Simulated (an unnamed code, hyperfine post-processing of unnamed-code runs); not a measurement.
**Li2MnSiO4: paramagnetic NMR shifts**

Aim: the shifts that the unpaired electrons of Mn give to the NMR lines of 7Li, 29Si and 17O in Li2MnSiO4 at 320 K.

Method: DFT, r2SCAN, plane-wave PAW, default files (PAW set soft_2), collinear spin, scalar-relativistic, in the unnamed code.

Most raw output is cut from this account.

**1. The starting structure**

It takes space group I-42m (No. 121, tetragonal). Conventional cell: a = 4.514 Å, b = 4.514 Å, c = 8.561 Å, α = 90.00°, β = 90.00°, γ = 90.00°. Nearest to Mn lie 4 O at 2.08 Å. Nearest to Si lie 4 O at 1.65 Å. Nearest to O lie 1 Si at 1.65 Å and 2 Li at 2.00 Å and 1 Mn at 2.08 Å. O has 1 Si at 1.65 Å and 2 Li at 2.00 Å and 1 Mn at 2.08 Å nearest. Nearest to Li lie 4 O at 2.00 Å. Farther neighbours and most contacts between anions are not listed.

The cell is a computed entry of the Materials Project; it need not be the form that is stable at ambient conditions. The run's cell holds 16 atoms, a multiple of the primitive cell, so that one ion can be reversed against another. The atoms were relaxed beforehand at this level of theory at fixed cell, with all moments parallel.

**2. The ferromagnetic state**

With all Mn moments parallel, the spin density at each nucleus is that of the fully magnetised paramagnet.

Input file input.yaml:

```yaml
crystal:
  lattice:
    - [9.027464, 0.0, 0.0]
    - [0.0, 4.513732, 0.0]
    - [-2.256866, -2.256866, 4.280301]
  atoms:
    - { symbol: Mn, position: [0.25, 0.4999998741, 0.0], spin: 5.0 }
    - { symbol: Mn, position: [0.75, 0.4999998741, 0.0], spin: 5.0 }
    - { symbol: Si, position: [0.0, -3.44e-08, 0.0] }
    - { symbol: Si, position: [0.5, -3.44e-08, 0.0] }
    - { symbol: O, position: [0.3388601815, 0.6777204375, 0.7767727657] }
    - { symbol: O, position: [0.8388601815, 0.6777204375, 0.7767727657] }
    - { symbol: O, position: [0.0495261255, 0.0990522686, 0.7767727292] }
    - { symbol: O, position: [0.5495261255, 0.0990522686, 0.7767727292] }
    - { symbol: O, position: [0.1611398185, 0.9009476718, 0.2232272343] }
    - { symbol: O, position: [0.6611398185, 0.9009476718, 0.2232272343] }
    - { symbol: O, position: [0.4504738745, 0.3222795395, 0.2232272708] }
    - { symbol: O, position: [0.9504738745, 0.3222795395, 0.2232272708] }
    - { symbol: Li, position: [0.1250000389, 0.7500001363, 0.5000000297] }
    - { symbol: Li, position: [0.6250000389, 0.7500001363, 0.5000000297] }
    - { symbol: Li, position: [0.3749999611, 0.2500001066, 0.4999999703] }
    - { symbol: Li, position: [0.8749999611, 0.2500001066, 0.4999999703] }
magnetization:
  spin_polarized: true
kpoints:
  mp_grid: { grid: [3, 6, 6] }
scf:
  lower_state_search: "off"
  occupations: { method: fermi_dirac, width: 0.02 }
hamiltonian:
  xc: r2scan
output:
  efg:
    contact_densities: true
    quadrupole_moments_barn: { Mn: 0.33, O: -0.02558, Li: -0.0401 }
  forces: false
  write_density: true
  write_potential: true
  elf: true
  volumetric_format: npy
```

Launch:

```console
$ dft run input.yaml --threads 4 --pin off --max-ram 8192MiB --backend cpu --events-out ev --progress --plain --runs-dir out
```

The job ended after 38 s (4 threads of Intel Xeon 6975P-C (Granite Rapids), shared host; peak memory 1.5 GiB).

The cell holds 10.00 μB on 2 Mn, so S = 2.50. The contact field is B = (2μ₀/3) μB ρ_s, 7.769 T for 1 e/Å³, and A_iso = γB/(2πS) sums over all ions. The valence part leaves out the polarisation of the shells that the files keep in the core (H has none; for Li and Na most or all inner electrons count as valence):

| site | atom | atoms in cell | links to Mn | field (T) | valence part (T) | A_iso (MHz) |
| --- | --- | --- | --- | --- | --- | --- |
| Li | 13 | 4 | 4 Mn through links of 99° (4) | -0.0924 | -0.0931 | -0.612 |
| Si | 3 | 2 | 4 Mn through links of 117° (4) | 2.55 | 2.49 | -8.63 |
| O | 5 | 8 | bonded to 1 Mn at 2.08 Å | 3.53 | 4.14 | -8.14 |

Spin density in the ab plane at fractional z = 0.000, with atoms of Mn and Si within 0.2 Å of it.

Ten even steps from '0' (0.0 e/Å³) to '9' (7.7 e/Å³), each cell a mean:
```
0000000000000000000000000
0000000000000000000000000
0000000000000000000000000
0000000000000000000000000
0000013100000000003310000
0000049500000000028820000
0000037300000000015510000
0000001000000000001100000
0000000000000000000000000
0000000000000000000000000
0000000000000000000000000
0000000000000000000000000
```
Columns run along a (9.0 Å), rows up along b (4.5 Å). Atoms in or near the plane, at fractional coordinates: Mn at (0.25, 0.50), Mn at (0.75, 0.50), Si at (0.00, 0.00), Si at (0.50, 0.00).

**3. Spin flips**

Above the ordering point the moments are not free: their couplings set the Weiss constant, which scales every shift. Reversing one ion measures these couplings, and shows at once how much of each shift that ion sends.

Changes to input.yaml since step 2:

```diff
@@ -6,4 +6,4 @@
   atoms:
-    - { symbol: Mn, position: [0.25, 0.4999998741, 0.0], spin: 5.0 }
-    - { symbol: Mn, position: [0.75, 0.4999998741, 0.0], spin: 5.0 }
+    - { symbol: Mn, position: [0.25, 0.4999998741, 0.0], spin: -4.1 }
+    - { symbol: Mn, position: [0.75, 0.4999998741, 0.0], spin: 4.1 }
     - { symbol: Si, position: [0.0, -3.44e-08, 0.0] }
@@ -36,5 +36 @@
   forces: false
-  write_density: true
-  write_potential: true
-  elf: true
-  volumetric_format: npy
```

Wall time 20 s (4 threads); peak memory 1.4 GiB; 77 s of CPU time.

The parallel state has -14474.9427 eV at zero smearing. Each flip reverses one ion with all its periodic images. It gives an energy and, by half the change of the contact field, the share of that set of ions in each shift at 320 K (ppm; atoms of one site can get unlike shares):

| atom reversed | energy (eV) | change (meV) | Li | Si | O |
| --- | --- | --- | --- | --- | --- |
| Mn1 | -14474.9536 | -10.9 | -331 / -121 | 6240 | 1250 / 1930 / 15300 / 16000 |

In mean-field theory Θ = ΔE (S + 1) / (6 S k_B): Θ = -29 K. Couplings between an ion and its own images are missing, and in this cell images lie no farther than 1.2 times the shortest distance between magnetic ions, so couplings that may matter are lost and this Θ is not relied on. Θ = 0 is used for the shifts.

**4. The ladder of functionals**

Spin transfer to the ligands hangs on how far the functional delocalises the open shell, so other levels show how much the fields depend on it.

Contact fields (T) with all moments parallel; times on 4 threads of Intel Xeon 6975P-C (Granite Rapids), shared host. Each level takes the cutoff that its files ask for.

| level | moment (μB) | time | Li | Si | O |
| --- | --- | --- | --- | --- | --- |
| r2SCAN | 10.00 | 38 s | -0.0924 | 2.55 | 3.53 |
| PBEsol | 10.00 | 16 s | -0.0223 | 2.85 | 2.82 |
| PBEsol +U Mn 3 eV | 10.00 | 13 s | -0.0250 | 2.42 | 2.19 |

**5. Scaling to the paramagnet**

The shift is δ = B · g μB (S + 1) / (3 k_B (T − Θ)) with g = 2; at 320 K and Θ = 0 K one tesla gives 4898 ppm. The anisotropy is a sum over point dipoles on the Mn ions, scaled alike; on atoms bound to Mn, spin in their own p shell adds an anisotropy that this leaves out.

| site | nucleus | δ_iso (ppm) | with the calculated Θ | reduced anisotropy (ppm) | asymmetry |
| --- | --- | --- | --- | --- | --- |
| Li | 7Li | -453 | -414 | 962 | 0.00 |
| Si | 29Si | 12500 | 11400 | -1670 | 0.00 |
| O | 17O | 17300 | 15800 | 4500 | 0.14 |

The reduced anisotropy is δ_zz − δ_iso, with zz the principal value farthest from δ_iso. The Weiss constant adds its own doubt: exchange couplings from semilocal functionals can miss even their sign, and a Θ lower by 100 K would lower every shift by 24 %.

7Li MAS at 9.4 T (155.6 MHz), 30 kHz, 320 K; contact and dipolar shift alone, no orbital or quadrupolar part; lines under 1.5 % of the strongest are left out. Lines of the NMR spectrum (strongest = 100):

```
position (ppm)      label  intensity
       -1224.0      Li -4        4.0
       -1031.2      Li -3         23
        -838.3      Li -2         96
        -645.5      Li -1        100
        -452.6  Li centre         52
        -259.7      Li +1         11
         -66.9      Li +2         56
         126.0      Li +3         34
         318.8      Li +4         24
         511.7      Li +5        8.4
         704.6      Li +6        2.7
```

29Si MAS at 9.4 T (79.6 MHz), 30 kHz, 320 K; contact and dipolar shift alone, no orbital or quadrupolar part; lines under 1.5 % of the strongest are left out. Lines of the NMR spectrum (strongest = 100):

```csv
position (ppm),label,intensity
10598.6,Si -5,3.9
10975.6,Si -4,14
11352.6,Si -3,25
11729.6,Si -2,51
12106.6,Si -1,14
12483.6,Si centre,47
12860.6,Si +1,100
13237.6,Si +2,64
13614.6,Si +3,11
13991.6,Si +4,2.0
```

**6. A run that failed**

One trial run was spoilt on purpose (a U on a shell that isn't there).

Changes to input.yaml since step 3:

```diff
@@ -6,4 +6,4 @@
   atoms:
-    - { symbol: Mn, position: [0.25, 0.4999998741, 0.0], spin: -4.1 }
-    - { symbol: Mn, position: [0.75, 0.4999998741, 0.0], spin: 4.1 }
+    - { symbol: Mn, position: [0.25, 0.4999998741, 0.0], spin: 5.0 }
+    - { symbol: Mn, position: [0.75, 0.4999998741, 0.0], spin: 5.0 }
     - { symbol: Si, position: [0.0, -3.44e-08, 0.0] }
@@ -29,4 +29,6 @@
   occupations: { method: fermi_dirac, width: 0.02 }
+  max_iter: 50
 hamiltonian:
   xc: r2scan
+  hubbard: { sites: [{ species: Si, l: f, u_eff: 30.0 }] }
 output:
@@ -35,2 +37,2 @@
     quadrupole_moments_barn: { Mn: 0.33, O: -0.02558, Li: -0.0401 }
-  forces: false
+  forces: true
```

The job ended after 0.1 s (4 threads; peak memory 0.11 GiB).

The program refused it. It gives no fields.

**7. What came out**

```yaml
spin_of_mn: 2.50
weiss_constant_mean_field_rough_not_used: -29 K
7li_contact_shift_at_320_k_theta_0_k: -453 ppm
29si_contact_shift_at_320_k_theta_0_k: 12500 ppm
17o_contact_shift_at_320_k_theta_0_k: 17300 ppm
```

**Reading.** At 320 K the Mn moments shift 7Li on Li by -453 ppm, 29Si on Si by 12500 ppm and 17O on O by 17300 ppm, scaled with a pure Curie law. No measured Weiss constant is at hand, and the one from single flips is too rough to scale with, so the shifts are given for a pure Curie law; each 30 K of Θ would move them by about 9 %. The flip reverses only 2 of the 4 nearest couplings; if all are alike and farther ones are small, Θ would be near -59 K, and at 320 K every shift would be 0.84 times the value at Θ = 0. The calculated Θ of -29 K would multiply them by 0.92. Over the levels shown that keep the moment, the field at Li runs from -0.0924 T (r2SCAN) to -0.0223 T (PBEsol). 1 further run of this session (trial settings, or flips that did not finish) is not shown. The shift of Li is negative: the spin density at the nucleus is opposite to the Mn moments, the mark of spin polarisation outweighing delocalisation. All this holds only well above the ordering temperature and the strongest exchange, neither of which is computed. The orbital (chemical) shift and the pseudocontact shift from g anisotropy are not included. For anions bound to the magnetic ion the point-dipole anisotropy lacks the spin in their own p orbitals, and their lines are broad and relax fast. The dipole sum is for a spherical crystallite; bulk susceptibility, which broadens real lines, and quadrupolar couplings are left out.

[Logs are printed without paths, hosts, clocks, repeated set-up lines and the standing remarks that a program may print on its own settings, such as how far it seeks lower states.]

[Hosts, paths, dates, database ids (printed as entryN), source tags and the programs' standing remarks are cut or masked in the printed files.]
